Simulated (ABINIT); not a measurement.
# Quasiparticle gap of Sr2GaSbO6 (I4/m) in ABINIT

Wanted: ground state, empty states, screening and self-energy for Sr2GaSbO6 (I4/m).

Method: PBEsol and many-body steps on it, plane waves, in ABINIT 10.8.3.

**1. Starting point**

It takes space group I4/m (No. 87, tetragonal). The conventional cell has a = 5.595 Å, b = 5.595 Å, c = 8.106 Å, α = 90.00°, β = 90.00°, γ = 90.00°. Sr has 12 O at 2.61 to 3.07 Å nearest. Nearest to Ga lie 6 O at 2.00 to 2.04 Å. Nearest to Sb lie 6 O at 2.01 Å. O has 1 Ga at 2.00 Å and 1 Sb at 2.01 Å and 4 Sr at 2.61 to 3.07 Å nearest. Nearest to O lie 1 Sb at 2.01 Å and 1 Ga at 2.04 Å and 4 Sr at 2.80 Å. Farther neighbours and most contacts between anions are not listed.

The cell and positions are those that the Materials Project relaxed with its own functionals (PBE, PBE+U or r2SCAN), kept fixed.

**2. Ground state**

This step: ABINIT 10.8.3; DFT, PBEsol with spin-orbit coupling, plane waves, norm-conserving pseudopotentials.

The ground-state density comes first.

run.abi reads:

```
acell 3*1.0 Angstrom
rprim 
  -2.797294000000 2.797294000000 4.052986000000
  2.797294000000 -2.797294000000 4.052986000000
  2.797294000000 2.797294000000 -4.052986000000
ntypat 4
znucl 38 31 51 8
natom 10
typat 1 1 2 3 4 4 4 4 4 4
xred 
  0.750000000000 0.250000000000 0.500000000000
  0.250000000000 0.750000000000 0.500000000000
  0.000000000000 0.000000000000 0.000000000000
  0.500000000000 0.500000000000 0.000000000000
  0.791948000000 0.708613000000 0.500561000000
  0.291387000000 0.791948000000 0.083333333333
  0.708613000000 0.208052000000 0.916666666667
  0.208052000000 0.291387000000 0.499439000000
  0.747908000000 0.747908000000 0.000000000000
  0.252092000000 0.252092000000 0.000000000000
pp_dirpath "pseudos"
pseudos "Sr.upf, Ga.upf, Sb.upf, O.upf"
ecut 45
nspinor 2
ngkpt 4 4 4
nshiftk 1
shiftk 0 0 0
kptopt 1
chksymbreak 0
nband 118
occopt 1
tolvrs 1e-08
nstep 60
prtwf 0
optforces 0
optstress 0
indata_prefix "in"
outdata_prefix "out"
tmpdata_prefix "tmp"
```

Command:

```console
$ OMP_NUM_THREADS=1 mpirun -n 14 abinit run.abi > log
```

Numbers of over 12 decimals in the logs are rounded to 6 here.

What it wrote:

```text
.Version 10.8.3 of ABINIT. v10.8.2 released Aug 2026.

 Symmetries : space group I4/m (# 87); Bravais tI (body-center tetrag.)
================================================================================
 Values of the parameters that define the memory need of the present run
     intxc =       0    ionmov =       0      iscf =       7    lmnmax =      17
     lnmax =      17     mgfft =      72  mpssoang =       5    mqgrid =    3001
     natom =      10  nloc_mem =       1    nspden =       1   nspinor =       2
    nsppol =       1      nsym =       8    n1xccc =    2501    ntypat =       4
    occopt =       1   xclevel =       2
-    mband =         118        mffmem =           1         mkmem =           1
       mpw =       12386          nfft =      373248          nkpt =          14
================================================================================
  Rough estimation (10% accuracy) of disk space for files :
================================================================================

--------------------------------------------------------------------------------
------------- Echo of variables that govern the present computation ------------
--------------------------------------------------------------------------------
 -outvars: echo values of preprocessed input variables --------
            acell      1.8897261259E+00  1.8897261259E+00  1.8897261259E+00 Bohr

      chksymbreak           0
             ecut      4.50000000E+01 Hartree
-          fftalg         312

              ixc     -116133
              kpt      0.00000000E+00  0.00000000E+00  0.00000000E+00
                       2.50000000E-01  0.00000000E+00  0.00000000E+00
                       5.00000000E-01  0.00000000E+00  0.00000000E+00
                       2.50000000E-01  2.50000000E-01  0.00000000E+00
                       5.00000000E-01  2.50000000E-01  0.00000000E+00
                      -2.50000000E-01  2.50000000E-01  0.00000000E+00
                       2.50000000E-01  5.00000000E-01  0.00000000E+00
                       5.00000000E-01  5.00000000E-01  0.00000000E+00
                       2.50000000E-01  2.50000000E-01  2.50000000E-01
                      -2.50000000E-01  2.50000000E-01  2.50000000E-01
                       5.00000000E-01  5.00000000E-01  2.50000000E-01
[...]
kptrlatt        4    0    0      0    4    0      0    0    4
          kptrlen      4.22889564E+01
P           mkmem           1
            natom          10
            nband         118
            ngfft          72      72      72
             nkpt          14
          nspinor           2
            nstep          60
             nsym           8
           ntypat           4
              occ      1.000000  1.000000  1.000000  1.000000  1.000000  1.000000
                       1.000000  1.000000  1.000000  1.000000  1.000000  1.000000
                       1.000000  1.000000  1.000000  1.000000  1.000000  1.000000
                       1.000000  1.000000  1.000000  1.000000  1.000000  1.000000
                       1.000000  1.000000  1.000000  1.000000  1.000000  1.000000
                       1.000000  1.000000  1.000000  1.000000  1.000000  1.000000
                       1.000000  1.000000  1.000000  1.000000  1.000000  1.000000
                       1.000000  1.000000  1.000000  1.000000  1.000000  1.000000
                       1.000000  1.000000  1.000000  1.000000  1.000000  1.000000
   [... 9 further rows ...]
                       0.000000  0.000000  0.000000  0.000000  0.000000  0.000000
                       0.000000  0.000000  0.000000  0.000000
        optforces           0
        optstress           0
            prtwf           0
            rprim     -2.7972940000E+00  2.7972940000E+00  4.0529860000E+00
[...]
spgroup          87

           tolvrs      1.00000000E-08

             xred      7.5000000000E-01  2.5000000000E-01  5.0000000000E-01
[...]
znucl       38.00000   31.00000   51.00000    8.00000

================================================================================

 chkinp: Checking input parameters for consistency.

================================================================================
== DATASET  1 ==================================================================
-   mpi_nproc: 14, omp_nthreads: 1 (-1 if OMP is not activated)

--- !DatasetInfo
iteration_state: {dtset: 1, }
dimensions: {natom: 10, nkpt: 14, mband: 118, nsppol: 1, nspinor: 2, nspden: 1, mpw: 12386, }
cutoff_energies: {ecut:  45.0, pawecutdg:  -1.0, }
electrons: {nelect:   1.00000000E+02, charge:   0.00000000E+00, occopt:   1.00000000E+00, tsmear:   1.00000000E-02, }

 Real(R)+Recip(G) space primitive vectors, cartesian coordinates (Bohr,Bohr^-1):
 R(1)= -5.2861196  5.2861196  7.6590335  G(1)=  0.0000000  0.0945873  0.0652824
 R(2)=  5.2861196 -5.2861196  7.6590335  G(2)=  0.0945873  0.0000000  0.0652824
 R(3)=  5.2861196  5.2861196 -7.6590335  G(3)=  0.0945873  0.0945873  0.0000000
 Unit cell volume ucvol=  8.5606733E+02 bohr^3
 Angles (23,13,12)=  1.20804580E+02  1.20804580E+02  8.86119861E+01 degrees

 getcut: wavevector=  0.0000  0.0000  0.0000  ngfft=  72  72  72
         ecut(hartree)=     45.000   => boxcut(ratio)=   2.22822

 getcut : COMMENT -
[...]
solver: {iscf: 7, nstep: 60, nline: 4, wfoptalg: 0, }
tolerances: {tolvrs: 1.00E-08, }

     iter   Etot(hartree)      deltaE(h)  residm     vres2
 ETOT  1  -659.57220047771    -6.596E+02 3.584E-01 4.827E+04
 ETOT  2  -659.72868938251    -1.565E-01 9.644E-02 1.038E+05
 ETOT  3  -667.61432738754    -7.886E+00 7.327E-02 1.099E+04
 ETOT  4  -667.94477519170    -3.304E-01 5.122E-02 7.252E+03
 ETOT  5  -668.26175522872    -3.170E-01 3.041E-02 2.116E+03
 ETOT  6  -668.34019323210    -7.844E-02 1.710E-02 7.670E+02
 ETOT  7  -668.36734031870    -2.715E-02 7.648E-03 2.986E+02
 ETOT  8  -668.38377220621    -1.643E-02 4.259E-03 1.096E+01
 ETOT  9  -668.38398534911    -2.131E-04 1.308E-03 5.970E+00
 ETOT 10  -668.38430208106    -3.167E-04 1.845E-03 3.860E-03
 ETOT 11  -668.38430260065    -5.196E-07 1.476E-03 7.821E-04
 ETOT 12  -668.38430264605    -4.540E-08 1.772E-03 5.216E-05
 ETOT 13  -668.38430265142    -5.372E-09 1.291E-03 1.132E-06
 ETOT 14  -668.38430265158    -1.560E-10 1.214E-03 9.683E-08
 ETOT 15  -668.38430265150     7.208E-11 7.915E-04 8.666E-09

 At SCF step   15       vres2   =  8.67E-09 < tolvrs=  1.00E-08 =>converged.

--- !ResultsGS
iteration_state: {dtset: 1, }
comment   : Summary of ground state results
lattice_vectors:
- [ -5.2861196,   5.2861196,   7.6590335, ]
- [  5.2861196,  -5.2861196,   7.6590335, ]
- [  5.2861196,   5.2861196,  -7.6590335, ]
lattice_lengths: [  10.70266,   10.70266,   10.70266, ]
lattice_angles: [120.805, 120.805,  88.612, ] # degrees, (23, 13, 12)
lattice_volume:   8.5606733E+02
convergence: {deltae:  7.208E-11, res2:  8.666E-09, residm:  7.915E-04, diffor:  0.000E+00, }
etotal    :  -6.68384303E+02
entropy   :   0.00000000E+00
fermie    :   2.38021178E-01
cartesian_stress_tensor: null
pressure_GPa: null
xred      :
- [  7.5000E-01,   2.5000E-01,   5.0000E-01, Sr]
- [  2.5000E-01,   7.5000E-01,   5.0000E-01, Sr]
- [  0.0000E+00,   0.0000E+00,   0.0000E+00, Ga]
- [  5.0000E-01,   5.0000E-01,   0.0000E+00, Sb]
- [  7.9195E-01,   7.0861E-01,   5.0056E-01,  O]
- [  2.9139E-01,   7.9195E-01,   8.3334E-02,  O]
- [  7.0861E-01,   2.0805E-01,   9.1667E-01,  O]
- [  2.0805E-01,   2.9139E-01,   4.9944E-01,  O]
- [  7.4791E-01,   7.4791E-01,   0.0000E+00,  O]
- [  2.5209E-01,   2.5209E-01,   0.0000E+00,  O]
cartesian_forces: null
force_length_stats: {min: null, max: null, mean: null, }

 Integrated electronic density in atomic spheres:
 ------------------------------------------------
 Atom  Sphere_radius  Integrated_density
[...]
================================================================================

 ----iterations are completed or convergence reached----

 Mean square residual over all n,k,spin=   22.665E-07; max=  79.150E-05
 reduced coordinates (array xred) for   10 atoms
[...]
0.291386583333      0.791947583333      0.083334166667
       0.708613416667      0.208052416667      0.916665833334
       0.208052416667      0.291386583333      0.499439000000
       0.747908000000      0.747908000000      0.000000000000
       0.252092000000      0.252092000000      0.000000000000
 rms dE/dt=  0.0000E+00; max dE/dt=  0.0000E+00; dE/dt below (all hartree)
    1       0.000000000000      0.000000000000      0.000000000000
    2       0.000000000000      0.000000000000      0.000000000000
    3       0.000000000000      0.000000000000      0.000000000000
    4       0.000000000000      0.000000000000      0.000000000000
    5       0.000000000000      0.000000000000      0.000000000000
[...]
cartesian coordinates (angstrom) at end:
[...]
6      1.633326    -1.167106     4.052986
    7      1.163968     3.964400    -0.000000
    8      1.630188     1.163968    -0.000000
    9     -0.000000     0.000000     6.062521
   10     -0.000000     0.000000     2.043451
 length scales=  1.889726125908  1.889726125908  1.889726125908 bohr
              =  1.000000000000  1.000000000000  1.000000000000 angstroms
 prteigrs : about to open file out_EIG
 Fermi (or HOMO) energy (hartree) =   0.23802   Average Vxc (hartree)=  -0.42737
 Eigenvalues (hartree) for nkpt=  14  k points:
 kpt#   1, nband=118, wtk=  0.01563, kpt=  0.0000  0.0000  0.0000 (reduced coord)
  -5.02795   -5.02795   -4.97053   -4.97053   -3.52260   -3.52260   -3.25390   -3.25390
  -3.20627   -3.20627   -3.20627   -3.20627   -3.12089   -3.12089   -3.12029   -3.12029
  -0.94576   -0.94576   -0.94385   -0.94385   -0.83190   -0.83190   -0.83185   -0.83185
  -0.78782   -0.78782   -0.78775   -0.78775   -0.78362   -0.78362   -0.43306   -0.43306
  -0.37551   -0.37551   -0.37371   -0.37371   -0.36982   -0.36982   -0.36065   -0.36065
  -0.34811   -0.34811   -0.31769   -0.31769   -0.31297   -0.31297   -0.28313   -0.28313
  -0.27580   -0.27580   -0.27263   -0.27263   -0.27120   -0.27120   -0.24815   -0.24815
  -0.24705   -0.24705   -0.23534   -0.23534   -0.22735   -0.22735   -0.22378   -0.22378
  -0.11358   -0.11358    0.04324    0.04324    0.05188    0.05188    0.05286    0.05286
   0.14499    0.14499    0.14911    0.14911    0.15067    0.15067    0.19779    0.19779
   0.19844    0.19844    0.20117    0.20117    0.20126    0.20126    0.20191    0.20191
   0.20240    0.20240    0.21336    0.21336    0.21605    0.21605    0.21672    0.21672
   0.23756    0.23756    0.23802    0.23802    0.28377    0.28377    0.43921    0.43921
   0.44288    0.44288    0.45177    0.45177    0.45419    0.45419    0.46052    0.46052
   0.50445    0.50445    0.52269    0.52282    0.52350    0.52354
 prteigrs : prtvol=0 or 1, do not print more k-points.

--- !EnergyTerms
iteration_state     : {dtset: 1, }
comment             : Components of total free energy in Hartree
kinetic             :  2.92427990961856E+02
hartree             :  2.36719330787715E+02
xc                  : -1.01569094796209E+02
Ewald energy        : -3.64134030463878E+02
psp_core            :  1.31086254568451E+01
local_psp           : -6.69426982022989E+02
non_local_psp       : -7.55101425748442E+01
total_energy        : -6.68384302651504E+02
total_energy_eV     : -1.81876634202007E+04
band_energy         : -7.57788833800803E+01

== END DATASET(S) ==============================================================
================================================================================

 -outvars: echo values of variables after computation  --------
           etotal     -6.6838430265E+02
            nband         118
             nkpt          14
          spgroup          87
 [... the other variables as echoed above ...]

 Calculation completed.
```

The job ended after 13 min (14 MPI ranks of Arm Neoverse N1, shared host; peak memory 3.2 GiB; 3 h of CPU time).

Numbers from this step:

```
total energy               : -18187.6634 eV
gap                        : 1.245 eV
k of the valence top       : 0, 0, 0
k of the conduction bottom : 0, 0, 0
least direct gap           : 1.245 eV
```

The gap is direct, at Γ.

**3. Empty states on the mesh, 2×2×2 mesh, 246 bands**

The sums over transitions need many empty states on a uniform mesh; this step solves for them.

Edit run.abi of step 2 so:

```diff
@@ -24,3 +24,3 @@
 nspinor 2
-ngkpt 4 4 4
+ngkpt 2 2 2
 nshiftk 1
@@ -29,9 +29,10 @@
 chksymbreak 0
-nband 118
-occopt 1
-tolvrs 1e-08
+iscf -2
+irdden 1
+istwfk *1
+nband 246
+nbdbuf 22
+tolwfr 1e-09
 nstep 60
-prtwf 0
-optforces 0
-optstress 0
+prtvol 0
 indata_prefix "in"
```

Command:

```console
$ OMP_NUM_THREADS=4 mpirun -n 4 abinit run.abi > log
```

What it wrote:

```text
.Version 10.8.3 of ABINIT. v10.8.2 released Aug 2026.

 Symmetries : space group I4/m (# 87); Bravais tI (body-center tetrag.)
[... echo of the input left out ...]
== DATASET  1 ==================================================================
-   mpi_nproc: 4, omp_nthreads: 4 (-1 if OMP is not activated)

--- !DatasetInfo
iteration_state: {dtset: 1, }
dimensions: {natom: 10, nkpt: 4, mband: 246, nsppol: 1, nspinor: 2, nspden: 1, mpw: 12386, }
cutoff_energies: {ecut:  45.0, pawecutdg:  -1.0, }
electrons: {nelect:   1.00000000E+02, charge:   0.00000000E+00, occopt:   1.00000000E+00, tsmear:   1.00000000E-02, }

 Real(R)+Recip(G) space primitive vectors, cartesian coordinates (Bohr,Bohr^-1):
 R(1)= -5.2861196  5.2861196  7.6590335  G(1)=  0.0000000  0.0945873  0.0652824
 R(2)=  5.2861196 -5.2861196  7.6590335  G(2)=  0.0945873  0.0000000  0.0652824
 R(3)=  5.2861196  5.2861196 -7.6590335  G(3)=  0.0945873  0.0945873  0.0000000
 Unit cell volume ucvol=  8.5606733E+02 bohr^3
 Angles (23,13,12)=  1.20804580E+02  1.20804580E+02  8.86119861E+01 degrees

 getcut: wavevector=  0.0000  0.0000  0.0000  ngfft=  72  72  72
         ecut(hartree)=     45.000   => boxcut(ratio)=   2.22822

 getcut : COMMENT -
  Note that boxcut > 2.2 ; recall that boxcut=Gcut(box)/Gcut(sphere) = 2
  is sufficient for exact treatment of convolution.
  Such a large boxcut is a waste : you could raise ecut
  e.g. ecut=   55.855832 Hartrees makes boxcut=2

--- Pseudopotential description ------------------------------------------------
- Sr Generated using ONCVPSP code by D. R. Hamann
- 38.00000  10.00000  180509                  znucl, zion, pspdat
12 -116133 2 -1 1834                          pspcod,pspxc,lmax,lloc,mmax
     nproj     2     3     3     0
     spin-orbit psp
        nprojso     4     3     0
  pspatm : epsatm=   12.49053198
         --- l  ekb(1:nproj) -->
             0    0.910693    9.950245
             1    7.505380    1.696483    0.017249
             2    3.929418    0.854596    0.000751
  spin-orbit 1    0.862478   -0.351563    0.099336   -0.000032
  spin-orbit 2    0.153145   -0.017830    0.009366
 pspatm: atomic psp has been read  and splines computed

- Ga Generated using ONCVPSP code by D. R. Hamann
- 31.00000  21.00000  180509                  znucl, zion, pspdat
12 -116133 2 -1 1902                          pspcod,pspxc,lmax,lloc,mmax
     nproj     2     3     2     0
     spin-orbit psp
        nprojso     4     3     0
  pspatm : epsatm=   21.81442871
         --- l  ekb(1:nproj) -->
             0   -1.211407    4.963105
             1   -5.681640   -1.350451   -0.000027
             2  -10.612054   -3.838816
  spin-orbit 1    0.212329    0.072303   -0.001104   -0.000024
  spin-orbit 2    0.017936    0.011166   -0.000068
 pspatm: atomic psp has been read  and splines computed

- Sb Generated using ONCVPSP code by D. R. Hamann
[...]
1.18E-10  1.49E-10  1.03E-10  1.37E-10  1.88E-10  8.04E-10  1.50E-10  7.65E-10
  1.50E-10  6.73E-10  7.15E-10  9.13E-10  1.54E-10  8.53E-10  1.99E-10  7.97E-10
[...]
1.02E-07  1.17E-06  1.56E-08  1.86E-07  1.53E-04  3.79E-04
 -5.0279E+00 -5.0279E+00 -4.9705E+00 -4.9705E+00 -3.5226E+00 -3.5226E+00
 -3.2539E+00 -3.2539E+00 -3.2063E+00 -3.2063E+00 -3.2063E+00 -3.2063E+00
[...]
1.4220E+00  1.4220E+00  1.4222E+00  1.4222E+00  1.4644E+00  1.4656E+00
 prteigrs : prtvol=0 or 1, do not print more k-points.

--- !ResultsGS
iteration_state: {dtset: 1, }
comment   : Summary of ground state results
lattice_vectors:
- [ -5.2861196,   5.2861196,   7.6590335, ]
- [  5.2861196,  -5.2861196,   7.6590335, ]
- [  5.2861196,   5.2861196,  -7.6590335, ]
lattice_lengths: [  10.70266,   10.70266,   10.70266, ]
lattice_angles: [120.805, 120.805,  88.612, ] # degrees, (23, 13, 12)
lattice_volume:   8.5606733E+02
convergence: {deltae:  0.000E+00, res2:  0.000E+00, residm:  9.987E-10, diffor:  0.000E+00, }
etotal    :  -6.68384303E+02
entropy   :   0.00000000E+00
fermie    :   2.38021178E-01
cartesian_stress_tensor: null
pressure_GPa: null
xred      :
- [  7.5000E-01,   2.5000E-01,   5.0000E-01, Sr]
- [  2.5000E-01,   7.5000E-01,   5.0000E-01, Sr]
- [  0.0000E+00,   0.0000E+00,   0.0000E+00, Ga]
- [  5.0000E-01,   5.0000E-01,   0.0000E+00, Sb]
- [  7.9195E-01,   7.0861E-01,   5.0056E-01,  O]
- [  2.9139E-01,   7.9195E-01,   8.3334E-02,  O]
- [  7.0861E-01,   2.0805E-01,   9.1667E-01,  O]
- [  2.0805E-01,   2.9139E-01,   4.9944E-01,  O]
- [  7.4791E-01,   7.4791E-01,   0.0000E+00,  O]
- [  2.5209E-01,   2.5209E-01,   0.0000E+00,  O]
cartesian_forces: null
force_length_stats: {min: null, max: null, mean: null, }

 Integrated electronic density in atomic spheres:
 ------------------------------------------------
 Atom  Sphere_radius  Integrated_density
[...]
================================================================================

 ----iterations are completed or convergence reached----

 Mean square residual over all n,k,spin=   46.420E-11; max=  99.870E-11
 reduced coordinates (array xred) for   10 atoms
[...]
0.747908000000      0.747908000000      0.000000000000
       0.252092000000      0.252092000000      0.000000000000

 cartesian coordinates (angstrom) at end:
[...]
9     -0.000000     0.000000     6.062521
   10     -0.000000     0.000000     2.043451
 length scales=  1.889726125908  1.889726125908  1.889726125908 bohr
              =  1.000000000000  1.000000000000  1.000000000000 angstroms
 prteigrs : about to open file out_EIG
 Eigenvalues (hartree) for nkpt=   4  k points:
 kpt#   1, nband=246, wtk=  0.12500, kpt=  0.0000  0.0000  0.0000 (reduced coord)
[...]
1.36045    1.36045    1.36389    1.36389    1.36449    1.36449    1.36496    1.36496
   1.37482    1.37482    1.40046    1.40046    1.40669    1.40669    1.40776    1.40776
   1.42198    1.42198    1.42224    1.42224    1.46439    1.46558
 prteigrs : prtvol=0 or 1, do not print more k-points.

== END DATASET(S) ==============================================================
================================================================================

 -outvars: echo values of variables after computation  --------
            nband         246
             nkpt           4
          spgroup          87
 [... the other variables as echoed above ...]

 Calculation completed.
```

Run time: 6.8 min. Hardware: 4 MPI ranks; peak memory 0.9 GiB.

Numbers from this step:

| Property | Result |
| --- | --- |
| gap | 1.245 eV |
| k of the valence top | 0, 0, 0 |
| k of the conduction bottom | 0, 0, 0 |
| least direct gap | 1.245 eV |
| k points computed | 4 |
| lowest point of the top converged band, above the valence top | 30.05 eV |

On this mesh the gap is 1.245 eV.

(Part 1 of 2 ends here.)

[Paths, hosts, dates, memory and timing lines, banners, echoed tables and standing remarks are left out of the program output.]

[Logs are printed without paths, hosts, clocks, repeated set-up lines and the standing remarks that a program may print on its own settings, such as how far it seeks lower states.]

[Runs of the session that timed out or met a known fault of the program may be left out.]

[Hosts, paths, dates, database ids (printed as entryN), source tags and the programs' standing remarks are cut or masked in the printed files.]

[G0W0 gaps are taken among the corrected bands and points alone; a level outside them can change the order at an edge.]

[Where the unnamed code stands beside ABINIT at settings called matched, ABINIT's density can come from a denser mesh and the files from another edition; pairs whose starting gaps differed by over 0.03 eV were left out, so agreement reads better than it is.]
